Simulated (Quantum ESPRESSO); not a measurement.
# Core-hole calculation of the Ti K edge in TiZnO3 (R3c), part 2 of 4

Aim: the near-edge shape at the Ti K edge of TiZnO3 (R3c), and what the core hole does to it.

Quantum ESPRESSO 7.5; X-ray absorption near-edge structure, plane-wave PAW LDA, one-electron final states by a Lanczos continued fraction.

So far. Step 2 (Ground state of the crystal): The mesh shows a gap of 2.76 eV, so the hole is first treated in a charged cell, without the excited electron. Step 3 (Spectrum without a core hole, Ti atom 3): Main maxima below 30 eV (height): 0.6 eV (0.23), 3.6 eV (0.46), 12.5 eV (1.80), 14.9 eV (1.71), 16.7 eV (2.70), 22.1 eV (2.06), 23.3 eV (1.67) and 27.2 eV (1.16). A K edge sees empty p states. The weak features of the first eV are p character mixed into the empty d bands; the main 4p edge lies above them.

## (6) The atom with a core hole

Level of this step: all-electron atom with a core hole and its PAW potential, LDA, scalar-relativistic (Quantum ESPRESSO).

The final state has one core electron fewer, so a PAW data set is made for an atom with that hole.

Contents of Ti.lda-nx-kjpaw-1sch.ld1.in:

```
&input
   title='Ti', zed=22., rel=1, iswitch=3, dft='PZ',
   config='1s1 2s2 2p6 3s2 3p6 4s2 4p0 3d3'
/
&inputp
   file_pseudopw='Ti.lda-nx-kjpaw-1sch.UPF', author='',
   lpaw=.true.,
   pseudotype=3,
   lloc=-1,
   rcloc=2.55,
   which_augfun='PSQ',
   rmatch_augfun_nc=.true.,
   nlcc=.true.,
   new_core_ps=.true.,
   rcore=1.3,
   tm=.true.,
   zval=5,
   lgipaw_reconstruction=.true., use_paw_as_gipaw=.true.
/
6
4S  1  0  2.00  0.00  2.00  2.75  0.0
4S  1  0  0.00  3.00  2.00  2.75  0.0
4P  2  1  0.00  0.00  2.00  2.75  0.0
4P  2  1  0.00  3.00  2.00  2.75  0.0
3D  3  2  3.00  0.00  1.20  2.30  0.0
3D  3  2  0.00  0.30  1.20  2.30  0.0
```

Started as:

```console
ld1.x < Ti.lda-nx-kjpaw-1sch.ld1.in > Ti.lda-nx-kjpaw-1sch.ld1.out
```

Output:

```text
     [... banner and references ...]
PAW data will be used for GIPAW calculation
     --------------------------- All-electron run ----------------------------

     Ti
     scalar relativistic calculation

     atomic number is 22.00
     dft =PZ   lsd =0 sic =0 latt =0  beta=0.20 tr2=1.0E-14
     Exchange-correlation= PZ
                           (   1   1   0   0   0   0   0)
     mesh =1177 r(mesh) = 100.37945 a.u. xmin = -7.00 dx = 0.01250
     1 Ry =  13.60569312 eV, c = 137.03599908

     n l     nl                  e(Ry)          e(Ha)          e(eV)
     1 0     1S 1( 1.00)      -374.7178      -187.3589     -5098.2948
     2 0     2S 1( 2.00)       -42.9237       -21.4619      -584.0067
     2 1     2P 1( 6.00)       -36.8948       -18.4474      -501.9799
[...]
final scf error:  6.8E-15 reached in  33 iterations

     Etot =   -1338.010109 Ry,    -669.005054 Ha,  -18204.554937 eV

     Ekin =    1346.381453 Ry,     673.190727 Ha,   18318.452881 eV
     Encl =   -3262.443540 Ry,   -1631.221770 Ha,  -44387.805635 eV
     Eh   =     646.983832 Ry,     323.491916 Ha,    8802.663471 eV
     Exc  =     -68.931854 Ry,     -34.465927 Ha,    -937.865654 eV

     normalization and overlap integrals

     s(1S/1S) =  1.000000  <r> =   0.0688  <r2> =    0.0063  r(max) =   0.0455
     s(1S/2S) = -0.002286
     s(1S/3S) = -0.000832
     s(1S/4S) = -0.000225
     s(2S/2S) =  1.000000  <r> =   0.3148  <r2> =    0.1171  r(max) =   0.2616
[...]
s(2P/2P) =  1.000000  <r> =   0.2756  <r2> =    0.0935  r(max) =   0.2089
     s(2P/3P) = -0.000380
     s(2P/4P) = -0.000075
     s(3S/3S) =  1.000000  <r> =   0.9657  <r2> =    1.0774  r(max) =   0.8365
[...]
Ekin =    1346.381453 Ry,     673.190727 Ha,   18318.452881 eV
     Encl =   -3262.443540 Ry,   -1631.221770 Ha,  -44387.805635 eV
     Eh   =     646.983832 Ry,     323.491916 Ha,    8802.663471 eV
     Exc  =     -68.931854 Ry,     -34.465927 Ha,    -937.865654 eV

     normalization and overlap integrals

[...]
s(2S/4S) = -0.000126
     s(2P/2P) =  1.000000  <r> =   0.2756  <r2> =    0.0935  r(max) =   0.2089
     s(2P/3P) = -0.000380
     s(2P/4P) = -0.000075
     s(3S/3S) =  1.000000  <r> =   0.9657  <r2> =    1.0774  r(max) =   0.8365
     s(3S/4S) = -0.000071
     s(3P/3P) =  1.000000  <r> =   1.0196  <r2> =    1.2276  r(max) =   0.8470
     s(3P/4P) = -0.000044
     s(4S/4S) =  1.000000  <r> =   3.3753  <r2> =   13.1721  r(max) =   2.7772
     s(4P/4P) =  1.000000  <r> =   4.6040  <r2> =   25.0284  r(max) =   3.6563
     s(3D/3D) =  1.000000  <r> =   1.4254  <r2> =    2.7477  r(max) =   0.8794

     ------------------------ End of All-electron run ------------------------

     ---------------------- Testing the pseudopotential ----------------------

     Ti
     scalar relativistic calculation

     atomic number is 22.00   valence charge is  5.00
     dft = SLA  PZ   NOGX NOGC   lsd =0 sic =0 latt =0  beta=0.20 tr2=1.0E-14
     mesh =1177 r(mesh) = 100.37945 xmin = -7.00 dx = 0.01250

     n l     nl             e AE (Ry)        e PS (Ry)    De AE-PS (Ry)
[...]
2 1     4P   1( 0.00)       -0.11621       -0.11621       -0.00000
     3 2     3D   1( 3.00)       -0.41875       -0.41875        0.00000

     eps = 3.2E-18  iter =  4

     Etot =   -1338.010109 Ry,    -669.005054 Ha,  -18204.554937 eV
     Etotps =   -75.760071 Ry,     -37.880035 Ha,   -1030.768272 eV

     Ekin =      31.303198 Ry,      15.651599 Ha,     425.901701 eV
     Encl =     -49.203353 Ry,     -24.601676 Ha,    -669.445716 eV
     Ehrt =      11.071937 Ry,       5.535969 Ha,     150.641378 eV
     Ecxc =     -68.931853 Ry,     -34.465926 Ha,    -937.865634 eV
     (Ecc =     -16.136390 Ry,      -8.068195 Ha,    -219.546775 eV)

     ---------------------- End of pseudopotential test ----------------------
```

Run time: 1 s. Hardware: 1 MPI rank of AMD EPYC 9R14 (Zen 4), shared host; peak memory 0.13 GiB.

Removing the core electron and adding it to the valence shell costs the free atom 4972.0 eV.

## (7) Cell with FCH, Ti atom 3

The holes are 5.1 Å apart. The excited electron is left out and a uniform background balances the charge.

Contents of scf.in:

```
&control
   calculation='scf', prefix='x', pseudo_dir='../pp', outdir='tmp', tprnfor=.true.
/
&system
   ibrav=0, nat=10, ntyp=4, nbnd=38
   ecutwfc=47, ecutrho=360
   occupations='fixed'
   tot_charge=1
/
&electrons
   conv_thr=1.0e-07, electron_maxstep=120
   mixing_beta=0.5
/
ATOMIC_SPECIES
Zn 1.0 Zn.lda-dn-kjpaw.UPF
Ti0 1.0 Ti.lda-nx-kjpaw-1sch.UPF
Ti 1.0 Ti.lda-nx-kjpaw.UPF
O 1.0 O.lda-n-kjpaw.UPF
CELL_PARAMETERS angstrom
  -2.57095593 4.45302630 0.00000000
  2.57095593 4.45302630 0.00000000
  -2.57095593 -1.48434210 -4.65056689
ATOMIC_POSITIONS crystal
Zn   0.72030300 0.55939400 0.83909100
Zn   0.22030300 0.55939400 0.33909100
Ti0  0.99898600 0.00202800 0.00304200
Ti   0.49898600 0.00202800 0.50304200
O    0.89392800 0.46837600 0.18975800
O    0.27861800 0.82745400 0.18975800
O    0.63769600 0.08368600 0.18975800
O    0.77861800 0.08368600 0.68975800
O    0.39392800 0.82745400 0.68975800
O    0.13769600 0.46837600 0.68975800
K_POINTS automatic
5 5 5 0 0 0
```

Started as:

```console
OMP_NUM_THREADS=1 mpirun --oversubscribe --bind-to none -np 4 pw.x -nk 4 -in scf.in > scf.out
```

Output:

```text
     [... banner and references ...]
[banner, memory and clock lines left out]
using ibrav=0 with symmetry is DISCOURAGED, use correct ibrav instead

     G-vector sticks info

     bravais-lattice index     =            0
     lattice parameter (alat)  =       9.7168  a.u.
     unit-cell volume          =     718.5920 (a.u.)^3
     number of atoms/cell      =           10
     number of atomic types    =            4
     number of electrons       =        68.00
     number of Kohn-Sham states=           38
     kinetic-energy cutoff     =      47.0000  Ry
     charge density cutoff     =     360.0000  Ry
     scf convergence threshold =      1.0E-07
     mixing beta               =       0.5000
     number of iterations used =            8  plain     mixing
     Exchange-correlation= SLA  PZ   NOGX NOGC
                           (   1   1   0   0   0   0   0)

     celldm(1)=   9.716805  celldm(2)=   0.000000  celldm(3)=   0.000000
     celldm(4)=   0.000000  celldm(5)=   0.000000  celldm(6)=   0.000000

     crystal axes: (cart. coord. in units of alat)
               a(1) = (  -0.500000   0.866025   0.000000 )
               a(2) = (   0.500000   0.866025   0.000000 )
               a(3) = (  -0.500000  -0.288675  -0.904443 )

     reciprocal axes: (cart. coord. in units 2 pi/alat)
               b(1) = ( -1.000000  0.577350  0.368551 )
               b(2) = (  1.000000  0.577350 -0.737102 )
               b(3) = (  0.000000  0.000000 -1.105653 )

     PseudoPot. #1 for Zn:     Pseudo is Projector augmented-wave + core cor, Zval = 12.0

     PseudoPot. #2 for Ti:     Pseudo is Projector augmented-wave + core cor, Zval =  5.0

[...]
Davidson diagonalization with overlap
     ethr =  1.54E-09,  avg # of iterations =  1.1

     total energy              =    -882.71483764 Ry
     estimated scf accuracy    <       0.00000114 Ry

     iteration # 18     ecut=    47.00 Ry     beta= 0.50
     Davidson diagonalization with overlap
     ethr =  1.54E-09,  avg # of iterations =  2.3

     End of self-consistent calculation

          k = 0.0000 0.0000 0.0000 (  3937 PWs)   bands (ev):

   -11.3676 -10.2036 -10.2036  -9.8645  -9.6275  -9.6275   0.6496   1.1151
     1.1151   1.4005   1.4005   1.7604   1.8389   1.8815   1.8815   2.0799
     2.0799   2.2071   2.2071   2.7832   2.7832   2.9734   3.2929   3.4816
     3.5321   3.5321   4.1821   5.1298   5.1298   5.2544   5.5076   5.5076
     6.2490   6.2490   7.5878   7.5878   7.7417   9.1218

     [... bands of 22 further k-points ...]

     highest occupied, lowest unoccupied level (ev):     6.2490    7.4373

!    total energy              =    -882.71483770 Ry
     total all-electron energy =    -11115.173291 Ry
     estimated scf accuracy    <       0.00000009 Ry

     The total energy is the sum of the following terms:
     one-electron contribution =    -177.26259404 Ry
     hartree contribution      =     154.07578196 Ry
     xc contribution           =    -177.91163441 Ry
     ewald contribution        =    -339.86960421 Ry
     one-center paw contrib.   =    -341.74678700 Ry

     convergence has been achieved in  18 iterations

     Forces acting on atoms (cartesian axes, Ry/au):

     atom    1 type  1   force =     0.00000000    0.00000000    0.01384623
     atom    2 type  1   force =    -0.00000000   -0.00000000   -0.01625256
     atom    3 type  2   force =    -0.00000000   -0.00000000   -0.04850481
[...]
atom    9 type  4   force =     0.00280855   -0.02285736   -0.01350454
     atom   10 type  4   force =     0.01839078    0.01386095   -0.01350454

     Total force =     0.151284     Total SCF correction =     0.000611

     XML data file, charge density, pseudopotentials, collected wavefunctions
```

Run time: 40 s. Hardware: 4 MPI ranks; peak memory 0.19 GiB; 2.6 min of CPU time.

Energy with the hole: -151229.637 eV, cores included.

(Continued in part 3 of 4.)

[Banner, clock and machine lines of the logs are left out without a mark of their own.]

[Logs are printed without paths, hosts, clocks, repeated set-up lines and the standing remarks that a program may print on its own settings, such as how far it seeks lower states.]

[Hosts, paths, dates, database ids (printed as entryN), source tags and the programs' standing remarks are cut or masked in the printed files.]

[Lists of maxima count a maximum above −3 eV only where it reaches 4 % of the highest in the window and stands out from its surroundings by 2 % of it (1.5 % where it reaches 55 %); shoulders and weaker maxima are passed over, and of the rest the first, up to two pre-edge ones and the few strongest are named.]
